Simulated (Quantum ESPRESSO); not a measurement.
## CrSBr: parallel and opposed starts

A self-consistent run ends on one state, which hangs on the start. Several orders of CrSBr are started in Quantum ESPRESSO and their energies compared.

Calculated with Quantum ESPRESSO 7.5; PBE with U = 3.5 eV on Cr d (ortho-atomic projectors); plane waves with GBRV 1.5 PBE potentials, no spin-orbit coupling.

## Step 1: Set-up

Symmetry: Pmmn, No. 59, orthorhombic system. Conventional cell: a = 3.540 Å, b = 4.755 Å, c = 8.394 Å, α = 90.00°, β = 90.00°, γ = 90.00°. Cr has 4 S at 2.39 to 2.42 Å and 2 Br at 2.51 Å nearest. Nearest to S lie 4 Cr at 2.39 to 2.42 Å. Nearest to Br lie 2 Cr at 2.51 Å. Farther neighbours and most contacts between anions are not listed.

Coordinates:

```cif
data_structure
_symmetry_space_group_name_H-M 'P 1'
_symmetry_Int_Tables_number 1
_cell_length_a 3.5405
_cell_length_b 4.7555
_cell_length_c 8.3940
_cell_angle_alpha 90.000
_cell_angle_beta 90.000
_cell_angle_gamma 90.000
_cell_volume 141.33
loop_
_atom_site_label
_atom_site_type_symbol
_atom_site_fract_x
_atom_site_fract_y
_atom_site_fract_z
_atom_site_occupancy
Cr1 Cr 0.50000 0.00000 0.87874 1
Cr2 Cr 0.00000 0.50000 0.12126 1
S3 S 0.50000 0.50000 0.92950 1
S4 S 0.00000 0.00000 0.07050 1
Br5 Br 0.00000 0.00000 0.66596 1
Br6 Br 0.50000 0.50000 0.33404 1
```

The cell comes from Materials Project 2023-11-01, a database of computed structures, and need not be the stable phase.

## Step 2: Start 1: ferro ++

The signs are those of the starting moments on the seeded atoms, the atoms that are given a moment.

pw.in reads:

```
&CONTROL
  calculation = 'scf'
  prefix = 'pwscf'
  outdir = './tmp'
  pseudo_dir = './pseudo'
  disk_io = 'nowf'
/
&SYSTEM
  ibrav = 0
  celldm(1) = 8
  nat = 6
  ntyp = 3
  ecutwfc = 40
  ecutrho = 280
  nbnd = 40
  occupations = 'smearing'
  smearing = 'fd'
  degauss = 0.00367493
  nspin = 2
  starting_magnetization(1) = 0.2143
  starting_magnetization(2) = 0
  starting_magnetization(3) = 0
/
&ELECTRONS
  conv_thr = 1.2d-08
  electron_maxstep = 150
  mixing_beta = 0.3
/
ATOMIC_SPECIES
Cr     51.9961 cr_pbe_v1.5.uspp.F.UPF
S      32.0600 s_pbe_v1.4.uspp.F.UPF
Br     79.9040 br_pbe_v1.4.uspp.F.UPF
CELL_PARAMETERS alat
   0.8363115576062    0.0000000000000    0.0000000000000
   0.0000000000000    1.1233174237334    0.0000000000000
   0.0000000000000    0.0000000000000    1.9828051400013
ATOMIC_POSITIONS crystal
Cr      0.5000000000    0.0000000000    0.8787434000
Cr      0.0000000000    0.5000000000    0.1212566000
S       0.5000000000    0.5000000000    0.9295014300
S       0.0000000000    0.0000000000    0.0704985700
Br      0.0000000000    0.0000000000    0.6659578600
Br      0.5000000000    0.5000000000    0.3340421400
K_POINTS automatic
6 6 6 0 0 0
HUBBARD {ortho-atomic}
U Cr-3d 3.5000
```

Run with:

```console
$ OMP_NUM_THREADS=1 mpirun -n 4 pw.x -nk 4 -in pw.in > pw.out
```

The program printed:

```text
Program PWSCF v.7.5 starts

     Message from routine setup:
     using ibrav=0 with symmetry is DISCOURAGED, use correct ibrav instead

     K-points division:     npool     =       4
     Subspace diagonalization in iterative solution of the eigenvalue problem:

     G-vector sticks info
     --------------------
     sticks:   dense  smooth     PW     G-vecs:    dense   smooth      PW
     Sum        1329     771    233                75421    32697    5423

     Using Slab Decomposition

     bravais-lattice index     =            0
     lattice parameter (alat)  =       8.0000  a.u.
     unit-cell volume          =     953.7193 (a.u.)^3
     number of atoms/cell      =            6
     number of atomic types    =            3
     number of electrons       =        54.00
     number of Kohn-Sham states=           40
     kinetic-energy cutoff     =      40.0000  Ry
     charge density cutoff     =     280.0000  Ry
     scf convergence threshold =      1.2E-08
     mixing beta               =       0.3000
     number of iterations used =            8  plain     mixing
     Exchange-correlation=  SLA  PW   PBX  PBC
                           (   1   4   3   4   0   0   0)
     Hubbard projectors: ortho-atomic
     Hubbard parameters of DFT+U (Dudarev formulation) in eV:
     U(Cr-3d) =  3.5000

     Internal variables: lda_plus_u =T, lda_plus_u_kind = 0

     Internal variables: orbital_resolved =F, hub_pot_fix =F, apply_U = F

     celldm(1)=   8.000000  celldm(2)=   0.000000  celldm(3)=   0.000000
     celldm(4)=   0.000000  celldm(5)=   0.000000  celldm(6)=   0.000000

     crystal axes: (cart. coord. in units of alat)
               a(1) = (   0.836312   0.000000   0.000000 )
               a(2) = (   0.000000   1.123317   0.000000 )
               a(3) = (   0.000000   0.000000   1.982805 )

     reciprocal axes: (cart. coord. in units 2 pi/alat)
               b(1) = (  1.195727  0.000000  0.000000 )
               b(2) = (  0.000000  0.890220  0.000000 )
               b(3) = (  0.000000  0.000000  0.504336 )

     PseudoPot. # 1 for Cr read from file:
     cr_pbe_v1.5.uspp.F.UPF
     Pseudo is Ultrasoft + core correction, Zval = 14.0
     Generated by new atomic code, or converted to UPF format
     Using radial grid of  857 points,  6 beta functions with:
                l(1) =   0
                l(2) =   0
                l(3) =   1
                l(4) =   1
                l(5) =   2
                l(6) =   2
     Q(r) pseudized with  8 coefficients,  rinner =    0.950   0.950   0.950
                                                       0.950   0.950

     PseudoPot. # 2 for S  read from file:
     s_pbe_v1.4.uspp.F.UPF
     Pseudo is Ultrasoft + core correction, Zval =  6.0
     Generated by new atomic code, or converted to UPF format
     Using radial grid of  907 points,  6 beta functions with:
                l(1) =   0
                l(2) =   0
                l(3) =   1
                l(4) =   1
                l(5) =   2
                l(6) =   2
     Q(r) pseudized with  8 coefficients,  rinner =    1.300   1.300   1.300
                                                       1.300   1.300

     PseudoPot. # 3 for Br read from file:
     br_pbe_v1.4.uspp.F.UPF
     Pseudo is Ultrasoft + core correction, Zval =  7.0
     Generated by new atomic code, or converted to UPF format
     Using radial grid of  879 points,  6 beta functions with:
                l(1) =   0
                l(2) =   0
                l(3) =   1
                l(4) =   1
                l(5) =   2
                l(6) =   2
     Q(r) pseudized with  8 coefficients,  rinner =    1.100   1.100   1.100
                                                       1.100   1.100

     atomic species   valence    mass     pseudopotential
     Cr               14.00    51.99610     Cr( 1.00)
     S                 6.00    32.06000     S ( 1.00)
     Br                7.00    79.90400     Br( 1.00)

     Starting magnetic structure
     atomic species   magnetization
     Cr              0.214
     S               0.000
     Br              0.000

      8 Sym. Ops., with inversion, found ( 4 have fractional translation)

   Cartesian axes

     site n.     atom                  positions (alat units)
         1        Cr     tau(   1) = (   0.4181558   0.0000000   1.7423769  )
         2        Cr     tau(   2) = (   0.0000000   0.5616587   0.2404282  )
         3        S      tau(   3) = (   0.4181558   0.5616587   1.8430202  )
         4        S      tau(   4) = (   0.0000000   0.0000000   0.1397849  )
         5        Br     tau(   5) = (   0.0000000   0.0000000   1.3204647  )
         6        Br     tau(   6) = (   0.4181558   0.5616587   0.6623405  )

     number of k points=    64  Fermi-Dirac smearing, width (Ry)=  0.0037
                       cart. coord. in units 2pi/alat
        k(    1) = (   0.0000000   0.0000000   0.0000000), wk =   0.0046296
        k(    2) = (   0.0000000   0.0000000   0.0840560), wk =   0.0092593
        k(    3) = (   0.0000000   0.0000000   0.1681120), wk =   0.0092593
        k(    4) = (   0.0000000   0.0000000  -0.2521680), wk =   0.0046296
        k(    5) = (   0.0000000   0.1483701   0.0000000), wk =   0.0092593
        [... 59 further k-points ...]

     Dense  grid:    75421 G-vectors     FFT dimensions: (  36,  48,  90)

     Smooth grid:    32697 G-vectors     FFT dimensions: (  30,  40,  64)

     Check: negative core charge=   -0.000003
     Generating pointlists ...
     new r_m :   0.2331 (alat units)  1.8651 (a.u.) for type    1
     new r_m :   0.2331 (alat units)  1.8651 (a.u.) for type    2
     new r_m :   0.2450 (alat units)  1.9603 (a.u.) for type    3

     Initial potential from superposition of free atoms

     starting charge      51.9999, renormalised to      54.0000

     negative rho (up, down):  2.435E-03 1.570E-03

     STARTING HUBBARD OCCUPATIONS:

     =================== HUBBARD OCCUPATIONS ===================
     ------------------------ ATOM    1 ------------------------
     Tr[ns(  1)] (up, down, total) =   3.40000  0.00000  3.40000
     Atomic magnetic moment for atom   1 =   3.40000
     [... lines left out ...]
     ------------------------ ATOM    2 ------------------------
     Tr[ns(  2)] (up, down, total) =   3.40000  0.00000  3.40000
     Atomic magnetic moment for atom   2 =   3.40000
     [... lines left out ...]
     Number of occupied Hubbard levels =    6.8000

     Atomic wfc used for Hubbard projectors are orthogonalized

     Starting wfcs are   36 randomized atomic wfcs +    4 random wfcs

     Self-consistent Calculation

     iteration #  1     ecut=    40.00 Ry     beta= 0.30
     Davidson diagonalization with overlap
     ethr =  1.00E-02,  avg # of iterations =  5.4

     =================== HUBBARD OCCUPATIONS ===================
     ------------------------ ATOM    1 ------------------------
     Tr[ns(  1)] (up, down, total) =   3.57922  0.37056  3.94978
     Atomic magnetic moment for atom   1 =   3.20866
     [... lines left out ...]
     ------------------------ ATOM    2 ------------------------
     Tr[ns(  2)] (up, down, total) =   3.57922  0.37056  3.94978
     Atomic magnetic moment for atom   2 =   3.20866
     [... lines left out ...]
     Number of occupied Hubbard levels =    7.8996

     negative rho (up, down):  1.637E-03 2.538E-03

     total energy              =    -492.66381704 Ry
     estimated scf accuracy    <       1.17174617 Ry

     total magnetization       =     6.00 Bohr mag/cell
     absolute magnetization    =     6.94 Bohr mag/cell

     iteration #  2     ecut=    40.00 Ry     beta= 0.30
     Davidson diagonalization with overlap
     ethr =  2.17E-03,  avg # of iterations =  2.1

     negative rho (up, down):  8.634E-04 3.212E-03

     total energy              =    -492.91029826 Ry
     estimated scf accuracy    <       0.09024561 Ry

     total magnetization       =     6.00 Bohr mag/cell
     absolute magnetization    =     7.29 Bohr mag/cell

     iteration #  3     ecut=    40.00 Ry     beta= 0.30
     Davidson diagonalization with overlap
     ethr =  1.67E-04,  avg # of iterations =  6.2

     negative rho (up, down):  0.000E+00 4.759E-03

     total energy              =    -492.93439103 Ry
     estimated scf accuracy    <       0.03132369 Ry

     total magnetization       =     6.00 Bohr mag/cell
     absolute magnetization    =     7.27 Bohr mag/cell

     [... further iterations left out ...]

     iteration # 10     ecut=    40.00 Ry     beta= 0.30
     Davidson diagonalization with overlap
     ethr =  9.54E-09,  avg # of iterations =  2.0

     negative rho (up, down):  0.000E+00 7.863E-03

     total energy              =    -492.94492952 Ry
     estimated scf accuracy    <       0.00000057 Ry

     total magnetization       =     6.00 Bohr mag/cell
     absolute magnetization    =     7.45 Bohr mag/cell

     iteration # 11     ecut=    40.00 Ry     beta= 0.30
     Davidson diagonalization with overlap
     ethr =  1.05E-09,  avg # of iterations =  2.0

     negative rho (up, down):  0.000E+00 7.862E-03

     total energy              =    -492.94493027 Ry
     estimated scf accuracy    <       0.00000018 Ry

     total magnetization       =     6.00 Bohr mag/cell
     absolute magnetization    =     7.45 Bohr mag/cell

     iteration # 12     ecut=    40.00 Ry     beta= 0.30
     Davidson diagonalization with overlap
     ethr =  3.31E-10,  avg # of iterations =  2.0

     negative rho (up, down):  0.000E+00 7.863E-03

     total energy              =    -492.94493063 Ry
     estimated scf accuracy    <       0.00000003 Ry

     total magnetization       =     6.00 Bohr mag/cell
     absolute magnetization    =     7.45 Bohr mag/cell

     iteration # 13     ecut=    40.00 Ry     beta= 0.30
     Davidson diagonalization with overlap
     ethr =  4.96E-11,  avg # of iterations =  2.8

     negative rho (up, down):  0.000E+00 7.864E-03

     Magnetic moment per site  (integrated on atomic sphere of radius R)
     atom   1 (R=0.233)  charge= 11.8204  magn=  2.9524
     atom   2 (R=0.233)  charge= 11.8204  magn=  2.9524
     atom   3 (R=0.233)  charge=  4.1329  magn= -0.2070
     atom   4 (R=0.233)  charge=  4.1329  magn= -0.2070
     atom   5 (R=0.245)  charge=  4.7707  magn= -0.0589
     atom   6 (R=0.245)  charge=  4.7707  magn= -0.0589

     End of self-consistent calculation

     =================== HUBBARD OCCUPATIONS ===================
     ------------------------ ATOM    1 ------------------------
     Tr[ns(  1)] (up, down, total) =   3.84597  0.51144  4.35741
     Atomic magnetic moment for atom   1 =   3.33453
     [... lines left out ...]
     ------------------------ ATOM    2 ------------------------
     Tr[ns(  2)] (up, down, total) =   3.84597  0.51144  4.35741
     Atomic magnetic moment for atom   2 =   3.33453
     [... lines left out ...]
     Number of occupied Hubbard levels =    8.7148

     Number of k-points >= 100: set verbosity='high' to print the bands.

     the Fermi energy is     5.4645 ev

!    total energy              =    -492.94493088 Ry
     estimated scf accuracy    <          5.0E-09 Ry
     smearing contrib. (-TS)   =      -0.00000236 Ry
     internal energy E=F+TS    =    -492.94492852 Ry

     The total energy is F=E-TS. E is the sum of the following terms:
     one-electron contribution =    -395.70214091 Ry
     hartree contribution      =     213.22716416 Ry
     xc contribution           =    -114.39000993 Ry
     ewald contribution        =    -196.33329426 Ry
     Hubbard energy            =       0.25335242 Ry

     total magnetization       =     6.00 Bohr mag/cell
     absolute magnetization    =     7.45 Bohr mag/cell

     convergence has been achieved in  13 iterations

=------------------------------------------------------------------------------=
   JOB DONE.
=------------------------------------------------------------------------------=
```

Wall time 1.8 min (4 MPI ranks of Arm Neoverse V2, shared host); peak memory 1 GiB; 7.2 min of CPU time.

Spin moment in the atom's sphere by atom:

| atom | spin moment in the atom's sphere (μB) |
| --- | --- |
| Cr1 | 2.95 |
| Cr2 | 2.95 |
| S3 | -0.21 |
| S4 | -0.21 |
| Br5 | -0.06 |
| Br6 | -0.06 |

Read from the output:

```
smearing term TS       : 3.21e-5 eV
magnetization          : 6 μB
absolute magnetization : 7.449 μB
final state            : ferromagnetic
```

(Part 1 of 2 ends here.)

[Logs and program files are shortened in this print: banners, set-up blocks, solver, clock and traceback lines can be left out without a mark of their own.]

[Logs are printed without paths, hosts, clocks, repeated set-up lines and the standing remarks that a program may print on its own settings, such as how far it seeks lower states.]

[Hosts, paths, dates, database ids (printed as entryN), source tags and the programs' standing remarks are cut or masked in the printed files.]

[Where a cell is said to come from a database of computed structures, the database is the Materials Project.]
